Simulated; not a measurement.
### HfS2 (P-3m1): spin-orbit coupling beyond the local functionals

It takes space group P-3m1 (No. 164, trigonal). The conventional cell has a = 3.635 Å, b = 3.635 Å, c = 5.850 Å, α = 90.00°, β = 90.00°, γ = 120.00°. Nearest to Hf lie 6 S at 2.55 Å. Nearest to S lie 3 Hf at 2.55 Å. Farther neighbours and most contacts between anions are not listed.

| Quantity | Value |
| --- | --- |
| method | DFT, HSE06 with spin-orbit coupling, plane waves, PAW; PAW set soft_1 (and 1 further level or step) |
| program | unnamed code |
| settings of one run | cutoff 420 eV, 6×6×2 k-mesh, smearing width 0.02 eV, PAW set soft 1 |
| cost | 2 runs, 66 s in all on 1 × NVIDIA H100 80GB HBM3 (shared by 6 runs) with 3 threads of AMD EPYC 7R13 (Zen 3), shared host (the runs of this entry) |
| notes | Geometry: measured lattice cell, ions relaxed with PBE; the structure entry is the Materials Project’s. The lattice is static and excitons are left out. |
| HSE06 | 1.81 eV |
| HSE06+SOC | 1.80 eV |

Spin-orbit coupling changes the gap by −0.02 eV and the least direct gap by −0.03 eV. Against experiment, by HSE06+SOC: the gap of 1.80 eV lies −0.16 eV from the measured 1.96 eV (indirect, quoted 2022).

[Runs of the session that timed out or met a known fault of the program may be left out.]

[Cells called generated may have been cut or substituted from an entry of the Crystallography Open Database or the Materials Project.]

[Hosts, paths, dates, database ids (printed as entryN), source tags and the programs' standing remarks are cut or masked in the printed files.]
